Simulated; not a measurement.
## SnO2 (P4_2/mnm):Se_O, thermodynamic levels from a 72-atom cell

Aim: at which Fermi levels does Se_O in SnO2 (P4_2/mnm) change its charge? The model is a cell of 72 host atoms with 1 O taken out and 1 Se put in.

Program: an electronic-structure code. Level of theory: place-levels on r2SCAN runs: charge-transition levels and formation energies with image-charge correction and potential alignment at the atomic sites; PAW set soft_1. Results are calculated unless marked as measured.

Experimental background.

For SnO2, rutile (undoped SnO2, literature value), “Effect of Cu F Co-doping on the Properties of AgSnO2 Contact” (2019, pmc:6679235) quotes earlier work: band gap (band gap of intrinsic SnO2, quoted experimental value) 3.6 eV [Literature value cited in passing in the theory part; measurement method, temperature and …].

## Step 1: The starting structure

The cell holds 72 atoms: 24 Sn, 47 O and 1 Se. Cell: a = 9.516 Å, b = 9.516 Å, c = 9.602 Å, α = 90.0°, β = 90.0°, γ = 90.0°. It derives from SnO2 (space group P4_2/mnm). Nearest the centre at fractional (0.403, 0.597, 0.500): Se28 at 0.00 Å, Sn25 at 2.06 Å, Sn62 at 2.07 Å, Sn68 at 2.07 Å, O45 at 2.61 Å, O65 at 2.92 Å, O71 at 2.92 Å, O30 at 2.92 Å.

Screening for the image-charge correction: ε∞ = (4.60, 4.60, 4.91), ε0 = (13.48, 13.48, 10.42), from a response run on this crystal (DFPT, PBEsol) at that run's own cell.

The cell's shortest repeat is 9.5 Å.

## Step 2: The runs of each charge state

A transition level is the Fermi level at which two charge states cost the same, so each charge needs its own total energy, at its own relaxed structure.

Random displacements of about 0.05 Å break the site symmetry at the start, so that the relaxation can reach a distorted minimum if there is one. Forces are taken at one point at (¼, ¼, ¼). The cell holds 1 electron more than the neutral one, with a uniform background that keeps it neutral on the whole. The electron count is odd, so at least one spin is unpaired; this run locks the moment at 1 μB.

The sampling was tested on the host first: at the k-points planned (1x1x1 shifted 0.25 0.25 0.25) its energy lies 0.000 eV an atom from the dense-mesh value, under the bound of 0.02 eV set for this test; that bounds the host's error, not the defect's.

One state's input; the others differ in charge, spin, start and seed, and in occupations where the table says so.

Contents of qm1_M1.relax/input.yaml:

```yaml
crystal:
  lattice:
    - [9.51550307, 0.0, 0.0]
    - [0.0, 9.51550307, 0.0]
    - [0.0, 0.0, 9.60204439]
  atoms:
    - { symbol: Sn, position: [0.25, 0.25, 0.16666667] }
    - { symbol: Sn, position: [0.0, 0.0, 0.0] }
[... 4 atom lines left out ...]
    - { symbol: Sn, position: [0.25, 0.25, 0.5] }
[... 1 atom line left out ...]
    - { symbol: O, position: [0.09702862, 0.40297138, 0.5] }
[... 2 atom lines left out ...]
    - { symbol: O, position: [0.34702862, 0.34702862, 0.33333333] }
[... 5 atom lines left out ...]
    - { symbol: O, position: [0.34702862, 0.34702862, 0.66666667] }
    - { symbol: Sn, position: [0.25, 0.75, 0.16666667] }
[... 2 atom lines left out ...]
    - { symbol: O, position: [0.40297138, 0.59702862, 0.16666667] }
[... 2 atom lines left out ...]
    - { symbol: Sn, position: [0.25, 0.75, 0.5] }
[... 2 atom lines left out ...]
    - { symbol: Se, position: [0.40297138, 0.59702862, 0.5] }
    - { symbol: O, position: [0.15297138, 0.65297138, 0.33333333] }
    - { symbol: O, position: [0.34702862, 0.84702862, 0.33333333] }
[... 3 atom lines left out ...]
    - { symbol: O, position: [0.40297138, 0.59702862, 0.83333333] }
    - { symbol: O, position: [0.15297138, 0.65297138, 0.66666667] }
    - { symbol: O, position: [0.34702862, 0.84702862, 0.66666667] }
[... 8 atom lines left out ...]
    - { symbol: O, position: [0.59702862, 0.40297138, 0.5] }
[... 15 atom lines left out ...]
    - { symbol: Sn, position: [0.75, 0.75, 0.5] }
    - { symbol: Sn, position: [0.5, 0.5, 0.33333333] }
    - { symbol: O, position: [0.59702862, 0.90297138, 0.5] }
[... 1 atom line left out ...]
    - { symbol: O, position: [0.65297138, 0.65297138, 0.33333333] }
[... 2 atom lines left out ...]
    - { symbol: Sn, position: [0.5, 0.5, 0.66666667] }
[... 2 atom lines left out ...]
    - { symbol: O, position: [0.65297138, 0.65297138, 0.66666667] }
    - { symbol: O, position: [0.84702862, 0.84702862, 0.66666667] }
  host:
    repeats: [2, 2, 3]
    atoms:
      - { symbol: Sn, position: [0.5, 0.5, 0.5] }
      - { symbol: Sn, position: [0.0, 0.0, 0.0] }
      - { symbol: O, position: [0.19405723, 0.80594277, 0.5] }
      - { symbol: O, position: [0.80594277, 0.19405723, 0.5] }
      - { symbol: O, position: [0.30594277, 0.30594277, 0.0] }
      - { symbol: O, position: [0.69405723, 0.69405723, 0.0] }
total_charge: -1
basis:
  ecutwfc: 500
  xc_grid: 2
hamiltonian:
  xc: r2scan
  pseudopotentials: { kind: paw, paw: { folder: soft_1 } }
kpoints:
  mp_grid: { grid: [1, 1, 1], shift: [0.25, 0.25, 0.25] }
magnetization:
  spin_polarized: true
  initial_magnetization: 1
  spin_locking: { lock_magnetization: hard }
scf:
  occupations: { method: fixed }
  max_iter: 100
output:
  forces: true
  charged_corrections:
    epsilon: [4.6, 4.6, 4.91]
    static_epsilon: [13.48, 13.48, 10.42]
    defect_position: [0.402971, 0.597029, 0.5]
relax:
  f_tol: 0.02
  max_steps: 80
  random_displacement: { amplitude: 0.05, seed: 2843 }
checkpoint:
  write: "../qm1_M1.relax.run"
  compress: false
  write_wavefunctions: true
  write_every: 100000
```

Command:

```bash
$ dft run input.yaml --threads 4 --pin off --max-ram 15073MiB --backend cpu --events-out ev --progress --plain --runs-dir out
```

The relaxed structure is kept and the sampling changed to a 2×2×2 shifted mesh.

The run of this state that the levels use, under r2SCAN:

Contents of qm1_M1.point/input.yaml:

```yaml
crystal:
  checkpoint: "../qm1_M1.relax.run"
  host: checkpoint
total_charge: -1
basis:
  ecutwfc: 500
  xc_grid: 2
hamiltonian:
  xc: r2scan
  pseudopotentials: { kind: paw, paw: { folder: soft_1 } }
kpoints:
  mp_grid: { grid: [2, 2, 2], shift: [0.5, 0.5, 0.5] }
magnetization:
  spin_polarized: true
  initial_magnetization: 1
  spin_locking: { lock_magnetization: hard }
scf:
  occupations: { method: fermi_dirac, width: 0.01 }
  max_iter: 100
output:
  forces: true
  eigenvalues: true
  charged_corrections:
    epsilon: [4.6, 4.6, 4.91]
    static_epsilon: [13.48, 13.48, 10.42]
    defect_position: [0.402971, 0.597029, 0.5]
  eigenstates: { localisation: true }
  populations: true
  efg: {}
  band_densities: [{ bands: [v1, v1] }, { bands: [c1, c1] }]
  write_density: true
  write_potential: true
  volumetric_format: npy
  elf: true
checkpoint:
  read: "../qm1_M1.relax.run"
  write: "../qm1_M1.point.run"
  compress: false
  write_wavefunctions: false
  write_every: 100000
```

Relaxations under r2SCAN at one point at (¼, ¼, ¼); times on 4 threads of Intel Xeon 6975P-C (Granite Rapids), shared host:

| charge | moment (μB) | occupations | outcome | steps | largest displacement against the far atoms (Å) | time |
| --- | --- | --- | --- | --- | --- | --- |
| −1 | 1 | fixed | converged | 8 | 0.59 | 6.8 min |
| 0 | 0 | fixed | converged | 9 | 0.60 | 3.3 min |
| +1 | 1 | fixed | converged | 11 | 0.47 | 8.8 min |

Single points under r2SCAN at a 2×2×2 shifted mesh; times on 4 threads of Intel Xeon 6975P-C (Granite Rapids), shared host:

| charge | moment (μB) | occupations | outcome | time |
| --- | --- | --- | --- | --- |
| −1 | 1 | fermi-dirac | converged | 5.2 min |
| 0 | 0 | fermi-dirac | converged | 2 min |
| +1 | 1 | fermi-dirac | converged | 5.4 min |

Distances (Å) from Se28 to the nearest atoms after relaxation with r2SCAN:

| charge | moment (μB) | 1. | 2. | 3. | 4. | 5. | 6. |
| --- | --- | --- | --- | --- | --- | --- | --- |
| −1 | 1 | Sn 2.38 | Sn 2.43 | Sn 2.43 | O 2.80 | O 2.81 | O 2.81 |
| 0 | 0 | Sn 2.38 | Sn 2.42 | Sn 2.42 | O 2.79 | O 2.80 | O 2.81 |
| +1 | 1 | Sn 2.40 | Sn 2.46 | Sn 2.46 | O 2.79 | O 2.80 | O 2.82 |

## Step 3: Levels against the band edges, r2SCAN

A charged cell interacts with its images and the background, and its potential has another zero than the host's. place-levels removes the first by a point-charge model, screened by the static dielectric constant since the ions have relaxed around the charge, and the second by comparing potentials at atoms far from the defect.

The host is a run of the defect-free crystal in the same cutoffs, grids and k-points, so that basis and sampling errors cancel in part in the differences. The host is run in a cell of 6 atoms on a matching mesh. Its band edges are searched through the zone by a band path, so the gap is smaller than, or equal to, that on the mesh. Chemical potentials are energies per atom of O (O2 molecule) and Se (trigonal (grey) selenium), run with the same functional and cutoff.

Contents of levels.point.yaml:

```yaml
host:
  run: host.point.run
states: [qm1_M1.point.run, q0.point.run, qp1_M1.point.run]
geometry_from:
  qm1_M1.point.run: qm1_M1.relax.run
  q0.point.run: q0.relax.run
  qp1_M1.point.run: qp1_M1.relax.run
  host.point.run: host.relax.run
chemical_potentials:
  O:
    energy: -565.989614
    dataset: <sha256 of the dataset>
  Se:
    energy: -5478.140172
    dataset: "<sha256 of the dataset>"
epsilon: [4.6, 4.6, 4.91]
static_epsilon: [13.48, 13.48, 10.42]
vertical:
  - { from: qm1_M1.point.run, to: qm1_M1.point_neutral.run }
  - { from: qp1_M1.point.run, to: qp1_M1.point_neutral.run }
```

Command:

```bash
$ dft place-levels levels.point.yaml -- --threads 4 --pin off --max-ram 15073MiB
```

Numbers of over 12 decimals in the logs are rounded to 6 here.

Log:

```text
[... repeated set-up lines and file paths are left out, and long positions are rounded to six places ...]
(+1/0) 0.582 eV above the valence edge, 1.213 eV under the conduction edge
(0/-1) 1.811 eV above the valence edge (+3.011 eV without the band-filling correction), in the conduction band
formation energy of charge +1: +5.213 eV with the Fermi level at the valence edge
formation energy of charge 0: +5.795 eV with the Fermi level at the valence edge
formation energy of charge -1: +7.606 eV with the Fermi level at the valence edge
vertical -1 to 0: no energy, since no alignment is typed
  the change from vertical[0].from (qm1_M1.point.run) to vertical[0].to (qm1_M1.point_neutral.run): by its potential at epsilon [4.6, 4.6, 4.91] it stands at 0.718 0.954 0.499, with an rms radius of about 7.1 Å (4.5 3.9 3.9 Å across the planes of the cell's [...]
vertical +1 to 0: no energy, since no alignment is typed
  the change from vertical[1].from (qp1_M1.point.run) to vertical[1].to (qp1_M1.point_neutral.run): by its potential at epsilon [4.6, 4.6, 4.91] it stands at 0.440 0.639 0.500, with an rms radius of about 1.5 Å (1.1 0.9 0.6 Å across the planes of the cell's [...]
  edges by r2scan, gap 1.795 eV; the host is sampled to repeats of 26.91 Å
  the defect's cells are sampled to repeats of 26.91 Å, like sampling
  charge +1: -177146.6885 eV with its correction of +0.436 eV, at epsilon [13.48, 13.48, 10.42], aligned at sites: +0.2642 eV, mean over 39 atomic sites at or beyond 4.76 Å from the defect at [0.4030, 0.5970, 0.5000], with +0.000000 for the charge's moments [...]
  charge 0: +0.000 eV for its dipole among its images, +0.000 omitted
  charge -1: -177125.2286 eV with its correction of -0.203 eV, at epsilon [13.48, 13.48, 10.42], aligned at sites: +0.3750 eV, mean over 39 atomic sites at or beyond 4.76 Å from the defect at [0.4030, 0.5970, 0.5000], with +0.000000 for the charge's moments [...]
  of states[2] (qp1_M1.point.run): its displacements don't fall off away from the defect: farther atoms stand 0.065 Å off the host's places. [...]
  of states[1] (q0.point.run): its displacements don't fall off away from the defect: farther atoms stand 0.051 Å off the host's places. [...]
  of states[0] (qm1_M1.point.run): it parts from the run at its places by a charge that spreads by about 4.5 Å along one vector (1.6 Å or more is wide), by its potential at epsilon [4.6, 4.6, 4.91], taken for that of held ions (one typed too small widens it), [...]
  of vertical[0].from (qm1_M1.point.run): its displacements don't fall off away from the defect: farther atoms stand 0.053 Å off the host's places. [...]
  of vertical[0].to (qm1_M1.point_neutral.run): its displacements don't fall off away from the defect: farther atoms stand 0.053 Å off the host's places. [...]
  of vertical[1].from (qp1_M1.point.run): its displacements don't fall off away from the defect: farther atoms stand 0.065 Å off the host's places. [...]
  of vertical[1].to (qp1_M1.point_neutral.run): its displacements don't fall off away from the defect: farther atoms stand 0.065 Å off the host's places. [...]
```

It took 0.34 s on 4 threads of Intel Xeon 6975P-C (Granite Rapids), shared host.

Levels between the charges placed, in eV above the valence top:

|  | gap (eV) | (+1/0) | (0/−1) |
| --- | --- | --- | --- |
| r2SCAN | 1.80 | 0.58 | 1.81 |

Corrections by state:

| charge | moment (μB) | image terms and alignment (eV) | band filling (eV) | ε used | over the lowest of its charge, as the program ranks them, band filling apart (eV) |
| --- | --- | --- | --- | --- | --- |
| +1 | 1.0 | 0.436 | - | principal values (10.42, 13.48, 13.48) | 0.000 |
| 0 | 0.0 | 0.000 | - | - | 0.000 |
| −1 | 1.0 | -0.203 | -1.200 | principal values (10.42, 13.48, 13.48) | 0.000 |

The charged structures listed were also run neutral, and place-levels reads from each pair, by the potential or the spins, how wide the charge is by which they differ; that can be the carrier of either run.

| charge | rms radius (Å) | spread where it is widest against the cell (Å) | wide from (Å) | reading |
| --- | --- | --- | --- | --- |
| +1 | 1.5 | 1.10 | 1.65 | narrow |
| −1 | 7.1 | 4.52 | 1.65 | wide |

The neutral runs of these pairs need not share the spin of the lowest neutral state, and very wide values only mean spread over the cell.

From the program's caveats on the states, each cut to its opening words:

- charge +1 (1 μB): its displacements don't fall off away from the defect: farther atoms stand 0.065 Å off the host's places
- charge +1 (1 μB), −1 (1 μB): flagged: stability check not made
- charge 0: its displacements don't fall off away from the defect: farther atoms stand 0.051 Å off the host's places
- charge −1 (1 μB): it parts from the run at its places by a charge that spreads by about 4.5 Å along one vector (1.6 Å or more is wide), by its potential at epsilon [4.6, 4.6, [...]
- charge −1 (1 μB): a band-filling correction moves a carrier to the host's band edge, which changes its energy by -1.200 eV
- charge −1 (1 μB): its displacements don't fall off away from the defect: farther atoms stand 0.053 Å off the host's places

The host's formation energy from the elements is -1.867 eV per atom; it sets how far the chemical potentials can move.

Limit set by the element alone; other compounds of these elements are not counted. Chemical potentials from the elements' reference states: O 0.00 eV, Sn -5.60 eV, Se 0.00 eV. Formation energy by charge state (O-rich; gap 1.80 eV):

| charge | at valence top (eV) | at conduction bottom (eV) | correction included (eV) |
| --- | --- | --- | --- |
| +1 | 5.21 | 7.01 | 0.44 |
| 0 | 5.79 | 5.79 | 0.00 |
| −1 | 7.61 | 5.81 | -1.40 |

Fermi level (eV), lowest formation energy (eV) and a bar from the least value:
```
     0.00       5.21 
     0.16       5.38 ########
     0.33       5.54 #################
     0.49       5.70 #########################
     0.65       5.79 ##############################
     0.82       5.79 ##############################
     0.98       5.79 ##############################
     1.14       5.79 ##############################
     1.31       5.79 ##############################
     1.47       5.79 ##############################
     1.63       5.79 ##############################
     1.80       5.79 ##############################
```

Limit set by the element alone; other compounds of these elements are not counted. Chemical potentials from the elements' reference states: Sn 0.00 eV, O -2.80 eV, Se 0.00 eV. Formation energy by charge state (Sn-rich; gap 1.80 eV):

| charge | at valence top (eV) | at conduction bottom (eV) | correction included (eV) |
| --- | --- | --- | --- |
| +1 | 2.41 | 4.21 | 0.44 |
| 0 | 2.99 | 2.99 | 0.00 |
| −1 | 4.81 | 3.01 | -1.40 |

```
Fermi level (eV)  lowest formation energy (eV)
            0.00                          2.41
            0.16                          2.58
            0.33                          2.74
            0.49                          2.90
            0.65                          2.99
            0.82                          2.99
            0.98                          2.99
            1.14                          2.99
            1.31                          2.99
            1.47                          2.99
            1.63                          2.99
            1.80                          2.99
```

## Step 4: Effect of the sampling

The relaxations' own energies give the levels at their sampling, for comparison.

Contents of levels.relax_mesh.yaml:

```yaml
host:
  run: host.relax.run
states: [qm1_M1.relax.run, q0.relax.run, qp1_M1.relax.run]
chemical_potentials:
  O:
    energy: -565.989614
    dataset: <sha256 of the dataset>
  Se:
    energy: -5478.140172
    dataset: "<sha256 of the dataset>"
```

Command:

```bash
$ dft place-levels levels.relax_mesh.yaml -- --threads 4 --pin off --max-ram 15073MiB
```

Log:

```text
(+1/0) 0.577 eV above the valence edge, 1.218 eV under the conduction edge
[...]
formation energy of charge +1: +5.218 eV with the Fermi level at the valence edge
formation energy of charge 0: +5.795 eV with the Fermi level at the valence edge
formation energy of charge -1: +7.607 eV with the Fermi level at the valence edge
  edges by r2scan, gap 1.795 eV; the host is sampled to repeats of 13.46 Å
[... the lines on each state left out ...]
```

Elapsed: 0.14 s, on 4 threads.

Levels between neighbouring charges, in eV above the valence top:

|  | gap (eV) | (+1/0) | (0/−1) |
| --- | --- | --- | --- |
| one point at (¼, ¼, ¼) | 1.80 | 0.58 | 1.81 |
| a 2×2×2 shifted mesh | 1.80 | 0.58 | 1.81 |

Going from one point at (¼, ¼, ¼) to a 2×2×2 shifted mesh moves the levels that carry no band-filling term by up to 0.01 eV and formation energies against the elements by up to 0.01 eV; band-filling terms, which differ between samplings, are in these energies.

## Step 5: Results

| Item | Value |
| --- | --- |
| gap of the host | 1.80 eV (r2SCAN) |
| level (plus 1/0) | 0.58 eV above the valence top |
| level (0/minus 1) | 1.81 eV above the valence top, past the conduction bottom (3.01 eV above the valence top without the band-filling term) |
| lowest of the charges placed, just above the valence top (0.02 eV) | +1 |
| lowest of the charges placed, just below the conduction bottom (0.02 eV) | 0 |
| lowest formation energy at mid-gap of the charges run, O-rich | 5.79 eV |
| lowest formation energy at mid-gap of the charges run, Sn-rich | 2.99 eV |

Of the charges placed (−1, 0 and +1), the lowest changes at 0.58 eV (+1/0) above the valence top, in a gap of 1.80 eV. Charges above +1 were not placed, so these runs say nothing of levels that involve them. States placed: +1 at 1 μB; 0 at 0 μB; −1 at 1 μB. Other spin states or structures, where not listed, weren't placed. The program finds carriers beyond a band edge of the host and adds a band-filling term at charge −1 (-1.20 eV); steps to such a charge show no bound level, and a defect level inside a band would be read the same way. Se is taken at its element; compounds, which aren't counted here, bound the chemical potentials and would shift these formation energies. Going from one point at (¼, ¼, ¼) to a 2×2×2 shifted mesh moves the levels that carry no band-filling term by up to 0.01 eV and formation energies against the elements by up to 0.01 eV; band-filling terms, which differ between samplings, are in these energies. What this leaves open: r2SCAN makes the gap too small and tends to spread out bound carriers; where a gas molecule sets a chemical potential or the host's formation energy, its binding is uncorrected; spin–orbit coupling, which can matter with heavy atoms, is left out.

Calculation against experiment:

| quantity | measured | r2SCAN |
| --- | --- | --- |
| band gap (least gap of the host) (eV) | 3.6 | 1.80 (-1.80 eV) |

Measured values from pmc:6679235 (2019).

Verdict: The band gap is off by -1.80 eV. Local and semilocal functionals usually give gaps below the measured ones. Spin-orbit coupling, left out here, can change the gap with such heavy elements. Zero-point and thermal motion shift the measured gap.

[Logs are printed without paths, hosts, clocks, repeated set-up lines and the standing remarks that a program may print on its own settings, such as how far it seeks lower states.]

[Hosts, paths, dates, database ids (printed as entryN), source tags and the programs' standing remarks are cut or masked in the printed files.]

[Where a table of states has a column of steps, it counts the stored structures, which are thinned; the runs took as many ionic steps or more.]

[A defect's name tells the site on which it was built; relaxed atoms can leave that site.]

[For some hosts the program warned that the k-mesh of the response run may be too coarse for force constants and the static dielectric constant; such warnings are not shown here.]
